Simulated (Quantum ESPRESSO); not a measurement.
# The (110) face of fcc Al (12-atom slab): surface electronic structure

How far below the vacuum do the levels of the (110) face of fcc Al (12-atom slab) lie, and where along the normal do they sit?

Measurements to set the runs against:
- Work function, clean Al(110): 4.28 eV (quoted literature experimental value). Quoted in “Microstructure, Corrosion and Mechanical Properties of TiC Particles/Al-5Mg Composite Fillers for Tungsten Arc Welding of 5083 Aluminum Alloy”, 2019, pmc:6766326.

Calculated with Quantum ESPRESSO 7.5; DFT, PBEsol, plane waves, ultrasoft GBRV pseudopotentials, scalar-relativistic.

Most raw output is cut from this account.

### 1. The structure

The structure is cubic, space group Fm-3m (No. 225). The conventional cell has a = 4.050 Å, b = 4.050 Å, c = 4.050 Å, α = 90.00°, β = 90.00°, γ = 90.00°. Al has 12 Al at 2.86 Å nearest.

Coordinates:

```cif
data_structure
_symmetry_space_group_name_H-M 'P 1'
_symmetry_Int_Tables_number 1
_cell_length_a 2.8635
_cell_length_b 2.8635
_cell_length_c 2.8635
_cell_angle_alpha 60.000
_cell_angle_beta 60.000
_cell_angle_gamma 60.000
_cell_volume 16.60
loop_
_atom_site_label
_atom_site_type_symbol
_atom_site_fract_x
_atom_site_fract_y
_atom_site_fract_z
_atom_site_occupancy
Al1 Al 0.00000 0.00000 0.00000 1
```

### 2. Projected DOS and spectra

projwfc.x splits the states by atom and shell, which the spectra need, since each shell has its own cross section.

The input, projwfc.in:

```
&projwfc
  prefix = 'pes'
  outdir = './tmp'
  filpdos = 'pes'
  ngauss = 0
  degauss = 0.00735
  DeltaE = 0.05
  Emin = -22.17
  Emax = 19.83
/
```

On the command line:

```
OMP_NUM_THREADS=1 mpirun -n 4 projwfc.x -nk 4 -in projwfc.in > projwfc.out
```

It took 0.9 s on 4 MPI ranks of Arm Neoverse V1, shared host; 3.3 s of CPU time.

This step gave:

```
zero of energy                                 : Fermi level
share of occupied states in no projected shell : 0.0149 of the occupied states in the window
DOS at the Fermi level                         : 0.454 states/eV/cell
```

This run's widths, added to any smearing of the DOS itself: Gaussian 0.1 eV, Lorentzian 0.05 eV. Intensity against binding energy, zero at the Fermi level; values in % of the maximum within 13 eV:

| binding energy (eV) | 21.2 eV | 150 eV | 1486.7 eV | 8047.8 eV | 9251.7 eV |
| --- | --- | --- | --- | --- | --- |
| -1.0 | 0.549 | 0.548 | 0.555 | 0.558 | 0.558 |
| -0.5 | 1.20 | 1.19 | 1.23 | 1.25 | 1.25 |
| 0.0 | 40.6 | 39.5 | 44.1 | 46.0 | 46.0 |
| 0.5 | 74.0 | 73.6 | 75.5 | 76.3 | 76.3 |
| 1.0 | 88.4 | 88.1 | 89.4 | 89.9 | 89.9 |
| 1.5 | 67.3 | 67.7 | 66.0 | 65.3 | 65.3 |
| 2.0 | 82.2 | 83.2 | 78.8 | 77.1 | 77.0 |
| 2.5 | 84.6 | 86.5 | 78.2 | 74.9 | 74.8 |
| 3.0 | 72.9 | 73.4 | 71.5 | 70.8 | 70.7 |
| 3.5 | 71.1 | 72.5 | 66.3 | 63.8 | 63.7 |
| 4.0 | 64.2 | 64.7 | 62.5 | 61.6 | 61.6 |
| 4.5 | 77.4 | 78.7 | 73.2 | 71.0 | 70.9 |
| 5.0 | 61.2 | 61.4 | 60.5 | 60.2 | 60.2 |
| 5.5 | 65.3 | 65.3 | 65.0 | 64.9 | 64.9 |
| 6.0 | 51.4 | 51.3 | 51.8 | 52.0 | 52.0 |
| 6.5 | 59.2 | 59.0 | 59.9 | 60.2 | 60.2 |
| 7.0 | 41.3 | 41.1 | 42.2 | 42.6 | 42.6 |
| 7.5 | 50.4 | 50.0 | 51.6 | 52.3 | 52.3 |
| 8.0 | 47.0 | 46.4 | 48.8 | 49.8 | 49.8 |
| 8.5 | 40.0 | 39.3 | 42.4 | 43.7 | 43.7 |
| 9.0 | 37.6 | 36.6 | 40.8 | 42.5 | 42.5 |
| 9.5 | 37.3 | 35.8 | 42.3 | 44.8 | 44.9 |
| 10.0 | 33.1 | 31.1 | 39.7 | 43.0 | 43.2 |
| 10.5 | 24.3 | 22.0 | 31.7 | 35.5 | 35.6 |
| 11.0 | 13.9 | 12.0 | 20.5 | 23.8 | 24.0 |

The spectra weight each projected shell by its atomic cross section (Dirac–Hartree–Slater) and angular factor, for linear light with the analyser at 54.7° from the polarisation. Broadening, on top of any smearing of the DOS itself: a Gaussian of 0.1 eV and a Lorentzian of 0.05 eV plus 0 times the binding energy (full widths), Fermi edge at 300 K. Curves are cut 10 eV under the photon energy, above any shell that the free atom's threshold puts out of reach, or at the lower edge of the window: 11.2 eV at 21.2 eV, 11.5 eV at 150 eV, 11.5 eV at 1486.7 eV, 11.5 eV at 8047.8 eV and 11.5 eV at 9251.7 eV. Dipole terms alone, which is rough above 3 keV; no background, satellites or final-state effects.

Share of each shell in the spectrum's area (%), by photon energy:

| shell | 21.2 eV | 150 eV | 1486.7 eV | 8047.8 eV | 9251.7 eV |
| --- | --- | --- | --- | --- | --- |
| Al 3s | 50.7 | 41.7 | 80.4 | 95.2 | 95.8 |
| Al 3p | 49.3 | 58.3 | 19.6 | 4.8 | 4.2 |

At the Fermi level the DOS is 0.45 states/eV a cell, and on the broadened curves Al 3p holds 59 % of the total there.

### 3. Relaxation

System of this step: Al. The cell holds 12 atoms: 12 Al. Its edges and angles: a = 4.050 Å, b = 2.864 Å, c = 31.749 Å, α = 90.0°, β = 90.0°, γ = 90.0°. It derives from Al. How the cell was made: stoichiometric; both faces alike. Regions: L1, 1 atom (1 Al); L2, 1 atom (1 Al); L3, 1 atom (1 Al); mid, 2 atoms (2 Al); rest, 7 atoms (7 Al). Vacuum lies along c.

Levels and vacuum steps follow bond lengths, so the atoms are relaxed first. 4 atoms are held to stand for the bulk.

The input, relax.in:

```
&control
  calculation = 'relax'
  prefix = 'pes'
  outdir = './tmp'
  pseudo_dir = './pp'
  tprnfor = .true.
  nstep = 45
  forc_conv_thr = 0.00117
/
&system
  ibrav = 0
  nat = 12
  ntyp = 1
  ecutwfc = 40.0
  ecutrho = 200.0
  occupations = 'smearing'
  nbnd = 29
  smearing = 'fd'
  degauss = 0.00367
/
&electrons
  conv_thr = 7.2e-08
  mixing_beta = 0.3
  electron_maxstep = 120
  mixing_mode = 'local-TF'
/
&ions
/
ATOMIC_SPECIES
Al 26.9815 al_pbesol_v1.uspp.F.UPF
CELL_PARAMETERS angstrom
 4.049610000 0.000000000 0.000000000
 0.000000000 2.863506692 0.000000000
 0.000000000 0.000000000 31.749286807
ATOMIC_POSITIONS crystal
Al 1.000000000 0.000000000 0.748025836
Al 0.500000000 0.500000000 0.702930229
Al 1.000000000 0.000000000 0.657834623
Al 0.500000000 0.500000000 0.612739016
Al 1.000000000 0.000000000 0.567643410 0 0 0
Al 0.500000000 0.500000000 0.522547803 0 0 0
Al 1.000000000 0.000000000 0.477452197 0 0 0
Al 0.500000000 0.500000000 0.432356590 0 0 0
Al 1.000000000 0.000000000 0.387260984
Al 0.500000000 0.500000000 0.342165377
Al 1.000000000 0.000000000 0.297069771
Al 0.500000000 0.500000000 0.251974164
K_POINTS automatic
8 10 1 0 0 0
```

On the command line:

```
OMP_NUM_THREADS=1 mpirun -n 4 pw.x -nk 4 -in relax.in > relax.out
```

It took 7.6 min on 4 MPI ranks.

The steps of the relaxation:

| step | energy less that of the first step (eV) | largest force (eV/Å) |
| --- | --- | --- |
| 1 | 0.0000 | 0.3330 |
| 2 | -0.0072 | 0.3112 |
| 3 | -0.0145 | 0.2867 |
| 4 | -0.0242 | 0.2490 |
| 5 | -0.0361 | 0.1900 |
| 6 | -0.0476 | 0.0965 |
| 7 | -0.0515 | 0.0545 |
| 8 | -0.0516 | 0.0475 |
| 9 | -0.0518 | 0.0405 |
| 10 | -0.0519 | 0.0397 |
| 11 | -0.0521 | 0.0424 |

The atoms that moved most (Å):

| atom | dx | dy | dz | length |
| --- | --- | --- | --- | --- |
| Al1 | 0.000 | 0.000 | -0.095 | 0.095 |
| Al12 | 0.000 | 0.000 | 0.095 | 0.095 |
| Al11 | 0.000 | 0.000 | -0.067 | 0.067 |
| Al2 | 0.000 | 0.000 | 0.067 | 0.067 |
| Al4 | 0.000 | 0.000 | 0.028 | 0.028 |
| Al9 | 0.000 | 0.000 | -0.028 | 0.028 |

Numbers from this step:

```
free energy  : -1086.3940 eV
Fermi energy : 2.416 eV
```

The relaxation ends 4.3 meV an atom lower, with a reported largest force of 0.042 eV/Å.

### 4. Self-consistent run

The self-consistent run comes first.

The input, scf.in:

```
&control
  calculation = 'scf'
  prefix = 'pes'
  outdir = './tmp'
  pseudo_dir = './pp'
  tprnfor = .true.
/
&system
  ibrav = 0
  nat = 12
  ntyp = 1
  ecutwfc = 40.0
  ecutrho = 200.0
  occupations = 'smearing'
  nbnd = 31
  smearing = 'fd'
  degauss = 0.00367
/
&electrons
  conv_thr = 7.2e-08
  mixing_beta = 0.3
  electron_maxstep = 120
  mixing_mode = 'local-TF'
/
ATOMIC_SPECIES
Al 26.9815 al_pbesol_v1.uspp.F.UPF
CELL_PARAMETERS angstrom
 4.049610080 0.000000000 0.000000000
 0.000000000 2.863507630 0.000000000
 0.000000000 0.000000000 31.749287250
ATOMIC_POSITIONS crystal
Al 1.000000000 0.000000000 0.745042160
Al 0.500000000 0.500000000 0.705048630
Al 1.000000000 0.000000000 0.657760840
Al 0.500000000 0.500000000 0.613607620
Al 1.000000000 0.000000000 0.567643410
Al 0.500000000 0.500000000 0.522547800
Al 1.000000000 0.000000000 0.477452200
Al 0.500000000 0.500000000 0.432356590
Al 1.000000000 0.000000000 0.386392380
Al 0.500000000 0.500000000 0.342239160
Al 1.000000000 0.000000000 0.294951370
Al 0.500000000 0.500000000 0.254957840
K_POINTS automatic
10 14 1 0 0 0
```

On the command line:

```
OMP_NUM_THREADS=1 mpirun -n 4 pw.x -nk 4 -in scf.in > scf.out
```

Wall time 2.3 min (4 MPI ranks); 9 min of CPU time.

Numbers from this step:

| Quantity | Value |
| --- | --- |
| free energy | -1086.3695 eV |
| Fermi energy | 2.391 eV |

### 5. Planar potential and vacuum level

pp.x writes the bare plus Hartree potential and average.x takes its planar mean, whose flat part in the vacuum is the vacuum level.

The input, pp.in:

```
&inputpp
  prefix = 'pes'
  outdir = './tmp'
  filplot = 'v.dat'
  plot_num = 11
/
```

The input, average.in:

```
1
v.dat
1.0
400
3
3.779
```

On the command line:

```
OMP_NUM_THREADS=1 pp.x -in pp.in > pp.out
OMP_NUM_THREADS=1 average.x < average.in > average.out
```

Wall time 1.7 s (1 MPI rank).

Numbers from this step:

```yaml
work_function_upper_face: 4.089 eV
work_function_lower_face: 4.089 eV
```

The planar mean, electrostatic potential oscillates, so the rows of the table below give means over windows of 1.43 Å about each position, cut where the curve ends. Its maxima inside the range that stand out by 2 % of the span (Å: eV): 8.7: -6.80, 10.1: -4.49, 11.6: -5.43, 13.0: -4.86, 14.4: -5.15, 15.9: -5.13, 17.3: -5.15, 18.7: -4.86, 20.2: -5.43, 21.7: -4.49, 23.0: -6.80. Its minima: 8.2: -8.08, 9.3: -8.30, 10.9: -8.05, 12.2: -8.08, 13.7: -8.05, 15.2: -8.07, 16.6: -8.07, 18.0: -8.05, 19.5: -8.08, 20.9: -8.05, 22.5: -8.30, 23.6: -8.08.

From the Fermi level. The planar mean, electrostatic potential by z; means over each step:

| z (Å) | planar mean, electrostatic potential (eV) |
| --- | --- |
| 0.71 | 4.09 |
| 2.15 | 4.09 |
| 3.58 | 4.09 |
| 5.01 | 4.06 |
| 6.44 | 3.21 |
| 7.87 | -5.04 |
| 9.30 | -7.08 |
| 10.73 | -6.46 |
| 12.16 | -6.68 |
| 13.59 | -6.53 |
| 15.02 | -6.62 |
| 16.45 | -6.62 |
| 17.88 | -6.59 |
| 19.31 | -6.57 |
| 20.74 | -6.64 |
| 22.17 | -6.62 |
| 23.60 | -6.40 |
| 25.03 | 2.38 |
| 26.46 | 4.04 |
| 27.89 | 4.09 |
| 29.32 | 4.09 |
| 30.75 | 4.09 |

### 6. Projected DOS and spectra

The input, projwfc.in:

```
&projwfc
  prefix = 'pes'
  outdir = './tmp'
  filpdos = 'pes'
  ngauss = 0
  degauss = 0.01102
  DeltaE = 0.05
  Emin = -27.61
  Emax = 14.39
/
```

On the command line:

```
OMP_NUM_THREADS=1 mpirun -n 4 projwfc.x -in projwfc.in > projwfc.out
```

Elapsed: 2.5 s, on 4 MPI ranks; 10 s of CPU time.

This step gave:

```yaml
share_of_occupied_states_in_no_projected_shell: 0.0152 of the occupied states in the window
dos_at_the_fermi_level: 5.725 states/eV/cell
```

The DOS has structure finer than the step of the table below, so its rows give means over 0.5 eV, whole bins alone (the curve runs from -11.4 to 1.96 eV). Peaks (eV: height): total -3.64: 5.35, -2.74: 5.33, -2.24: 5.24, -1.44: 5.22, -0.84: 5.88, 0.16: 6.32, 1.56: 6.79; Al 3p -3.64: 3.73, -2.74: 3.86, -2.14: 3.88, -1.44: 3.76, -0.84: 4.02, 0.16: 3.95, 1.56: 4.32; Al 3s -4.84: 1.56, -3.64: 1.56, -2.74: 1.40, -2.24: 1.29, -0.84: 1.65, 0.16: 2.00, 1.56: 1.88.

DOS against E, zero at the Fermi level; means over each step; values in states/eV/cell:

| E (eV) | total | Al 3p | Al 3s |
| --- | --- | --- | --- |
| -11.0 | 0.284 | 0.0573 | 0.225 |
| -10.5 | 0.918 | 0.337 | 0.575 |
| -10.0 | 1.40 | 0.681 | 0.715 |
| -9.5 | 1.64 | 0.915 | 0.717 |
| -9.0 | 1.88 | 1.11 | 0.758 |
| -8.5 | 2.34 | 1.46 | 0.870 |
| -8.0 | 2.41 | 1.52 | 0.869 |
| -7.5 | 2.49 | 1.62 | 0.861 |
| -7.0 | 2.98 | 1.93 | 1.03 |
| -6.5 | 2.99 | 1.97 | 1.01 |
| -6.0 | 3.16 | 2.08 | 1.06 |
| -5.5 | 3.46 | 2.30 | 1.15 |
| -5.0 | 3.86 | 2.54 | 1.29 |
| -4.5 | 3.51 | 2.33 | 1.16 |
| -4.0 | 3.96 | 2.64 | 1.28 |
| -3.5 | 4.44 | 3.05 | 1.34 |
| -3.0 | 4.48 | 3.14 | 1.28 |
| -2.5 | 4.62 | 3.39 | 1.16 |
| -2.0 | 4.59 | 3.40 | 1.11 |
| -1.5 | 4.67 | 3.35 | 1.21 |
| -1.0 | 4.87 | 3.27 | 1.43 |
| -0.5 | 4.48 | 2.99 | 1.31 |
| 0.0 | 5.65 | 3.57 | 1.78 |
| 0.5 | 5.52 | 3.67 | 1.54 |
| 1.0 | 4.92 | 3.17 | 1.44 |
| 1.5 | 6.25 | 4.03 | 1.70 |

This run's widths, added to any smearing of the DOS itself: Gaussian 0.3 eV, Lorentzian 0.1 eV plus 0.05 an eV of depth. The intensity by binding energy, zero at the Fermi level; values in % of the maximum within 13 eV:

| binding energy (eV) | 21.2 eV | 100 eV | 600 eV | 1486.7 eV | 5950 eV |
| --- | --- | --- | --- | --- | --- |
| -1 | 2.34 | 2.31 | 2.36 | 2.38 | 2.40 |
| 0 | 55.3 | 54.5 | 56.4 | 57.6 | 58.7 |
| 1 | 96.0 | 96.0 | 96.2 | 96.5 | 96.7 |
| 2 | 88.5 | 90.6 | 85.7 | 82.5 | 79.7 |
| 3 | 89.2 | 89.0 | 88.8 | 88.2 | 87.6 |
| 4 | 82.7 | 80.4 | 84.4 | 86.1 | 87.5 |
| 5 | 76.9 | 73.6 | 79.1 | 81.4 | 83.4 |
| 6 | 65.9 | 62.8 | 68.0 | 70.2 | 72.0 |
| 7 | 59.4 | 56.1 | 61.6 | 64.0 | 66.0 |
| 8 | 50.3 | 46.8 | 52.8 | 55.5 | 57.8 |
| 9 | 40.6 | 36.8 | 43.6 | 46.9 | 49.8 |
| 10 | 29.5 | 25.2 | 33.1 | 37.2 | 40.8 |
| 11 | 11.4 | 9.12 | 13.4 | 15.7 | 17.7 |

Maxima picked by a test of local sharpness, so broad peaks and shoulders can be missing; peaks within 0.45 eV of a curve's cut are left out. Valence peaks, by row:

| photon energy (eV) | binding energy (eV) | height (% of the maximum within 13 eV) | main shell | its share (%) |
| --- | --- | --- | --- | --- |
| 21.2 | 4.869 | 78.93 | Al 3s | 52.85 |
| 21.2 | 3.619 | 90.1 | Al 3p | 50.21 |
| 21.2 | 2.769 | 93.08 | Al 3p | 54.49 |
| 21.2 | 2.219 | 92.06 | Al 3p | 57.31 |
| 21.2 | 1.469 | 91.89 | Al 3p | 55.33 |
| 21.2 | 0.8693 | 100 | Al 3p | 51.85 |
| 21.2 | 0.3193 | 90.03 | Al 3s | 50.1 |
| 100 | 4.819 | 75.78 | Al 3p | 58.99 |
| 100 | 3.619 | 88.16 | Al 3p | 61.92 |
| 100 | 2.769 | 94.37 | Al 3p | 66.16 |
| 100 | 2.219 | 94.23 | Al 3p | 69.28 |
| 100 | 1.469 | 93.35 | Al 3p | 67.78 |
| 100 | 0.8693 | 100 | Al 3p | 64.37 |
| 100 | 0.3193 | 89.63 | Al 3p | 62.7 |
| 600 | 4.869 | 81.12 | Al 3s | 66.49 |
| 600 | 3.619 | 90.99 | Al 3s | 63.72 |
| 600 | 2.819 | 91.6 | Al 3s | 60.14 |
| 600 | 2.219 | 89.26 | Al 3s | 57.06 |
| 600 | 1.419 | 90.17 | Al 3s | 59.58 |
| 600 | 0.8693 | 100 | Al 3s | 62.36 |
| 600 | 0.2693 | 91.04 | Al 3s | 64.5 |
| 1487 | 4.869 | 83.44 | Al 3s | 81.48 |
| 1487 | 3.619 | 91.8 | Al 3s | 79.58 |
| 1487 | 2.819 | 89.99 | Al 3s | 77.03 |
| 1487 | 2.219 | 86.04 | Al 3s | 74.81 |
| 1487 | 0.8693 | 100 | Al 3s | 78.72 |
| 1487 | 0.2693 | 92.36 | Al 3s | 80.24 |
| 5950 | 4.869 | 85.36 | Al 3s | 94.12 |
| 5950 | 3.669 | 92.42 | Al 3s | 93.44 |
| 5950 | 2.869 | 88.72 | Al 3s | 92.56 |
| 5950 | 2.219 | 83.19 | Al 3s | 91.56 |
| 5950 | 0.8693 | 100 | Al 3s | 93.11 |
| 5950 | 0.2693 | 93.55 | Al 3s | 93.69 |

Shapes are the site's partial DOS without matrix elements, which overweights lines from ligand s bands. Intensity against emission energy less the core level's binding energy, zero at the Fermi level; read off at these points; values in % of the unpolarised maximum:

| emission energy less the core level's binding energy (eV) | Al K-beta | Al K-beta, E along x | Al K-beta, E along y | Al K-beta, E along z | Al L2,3 |
| --- | --- | --- | --- | --- | --- |
| -11.0 | 7.75 | 7.77 | 7.89 | 7.59 | 19.3 |
| -10.0 | 20.2 | 20.4 | 20.7 | 19.5 | 43.5 |
| -9.0 | 33.7 | 34.2 | 34.8 | 32.2 | 53.4 |
| -8.0 | 45.3 | 46.0 | 47.0 | 42.9 | 61.0 |
| -7.0 | 55.0 | 55.8 | 57.5 | 51.9 | 68.7 |
| -6.0 | 63.6 | 64.5 | 67.3 | 59.0 | 76.1 |
| -5.0 | 72.4 | 73.1 | 78.2 | 66.0 | 85.7 |
| -4.0 | 82.1 | 81.7 | 87.1 | 77.5 | 91.7 |
| -3.0 | 94.0 | 92.9 | 97.0 | 92.0 | 90.0 |
| -2.2 | 100.0 | 97.0 | 101 | 102 | 83.7 |
| -2.0 | 99.6 | 96.5 | 100.0 | 102 | 83.0 |
| -1.1 | 94.6 | 92.4 | 86.9 | 104 | 96.9 |
| -1.0 | 93.6 | 91.6 | 85.2 | 104 | 98.5 |
| 0.0 | 51.2 | 51.1 | 45.1 | 56.6 | 56.9 |
| 1.0 | 8.01 | 7.96 | 7.43 | 8.54 | 1.38 |

Recipe: projected DOS times atomic cross section and asymmetry factor (linear light, 54.7° from the polarisation), occupied states only, Fermi edge at 77 K, a Lorentzian width of 0.1 eV growing by 0.05 eV per eV of binding energy, and a resolution of 0.3 eV. Each atom is damped by exp[−depth/(λ cos θ)], θ = 0° from the normal, λ from the universal curve. Curves are cut 10 eV under the photon energy, above any shell that the free atom's threshold puts out of reach, or at the lower edge of the window: 11.2 eV at 21.2 eV, 11.5 eV at 100 eV, 11.5 eV at 600 eV, 11.5 eV at 1486.7 eV and 11.5 eV at 5950 eV. Matrix elements of the solid and inelastic losses aren't modelled, nor non-dipole terms, which matter above 3 keV.

Share of each shell in the spectrum's area (%), by photon energy:

| shell | 21.2 eV | 100 eV | 600 eV | 1486.7 eV | 5950 eV |
| --- | --- | --- | --- | --- | --- |
| Al 3s | 51.7 | 39.5 | 65.6 | 80.9 | 93.9 |
| Al 3p | 48.3 | 60.5 | 34.4 | 19.1 | 6.1 |

Cross sections used, in Mb an electron:

| shell | 21.2 eV | 100 eV | 600 eV | 1486.7 eV | 5950 eV |
| --- | --- | --- | --- | --- | --- |
| Al 3s | 0.15 | 0.053 | 0.0025 | 3.5e-4 | 1.0e-5 |
| Al 3p | 0.070 | 0.040 | 6.3e-4 | 4.0e-5 | 3.1e-7 |

At the Fermi level the DOS is 5.73 states/eV a cell, and on the broadened curves Al 3p holds 63 % of the total there.

(Continued in part 2 of 3.)

[Logs are printed without paths, hosts, clocks, repeated set-up lines and the standing remarks that a program may print on its own settings, such as how far it seeks lower states.]

[Hosts, paths, dates, database ids (printed as entryN), source tags and the programs' standing remarks are cut or masked in the printed files.]

[Maps of the electrostatic potential energy from the unnamed code leave out the sawtooth potential of an applied field or a dipole correction, so their vacuum need not be flat; work functions include it.]
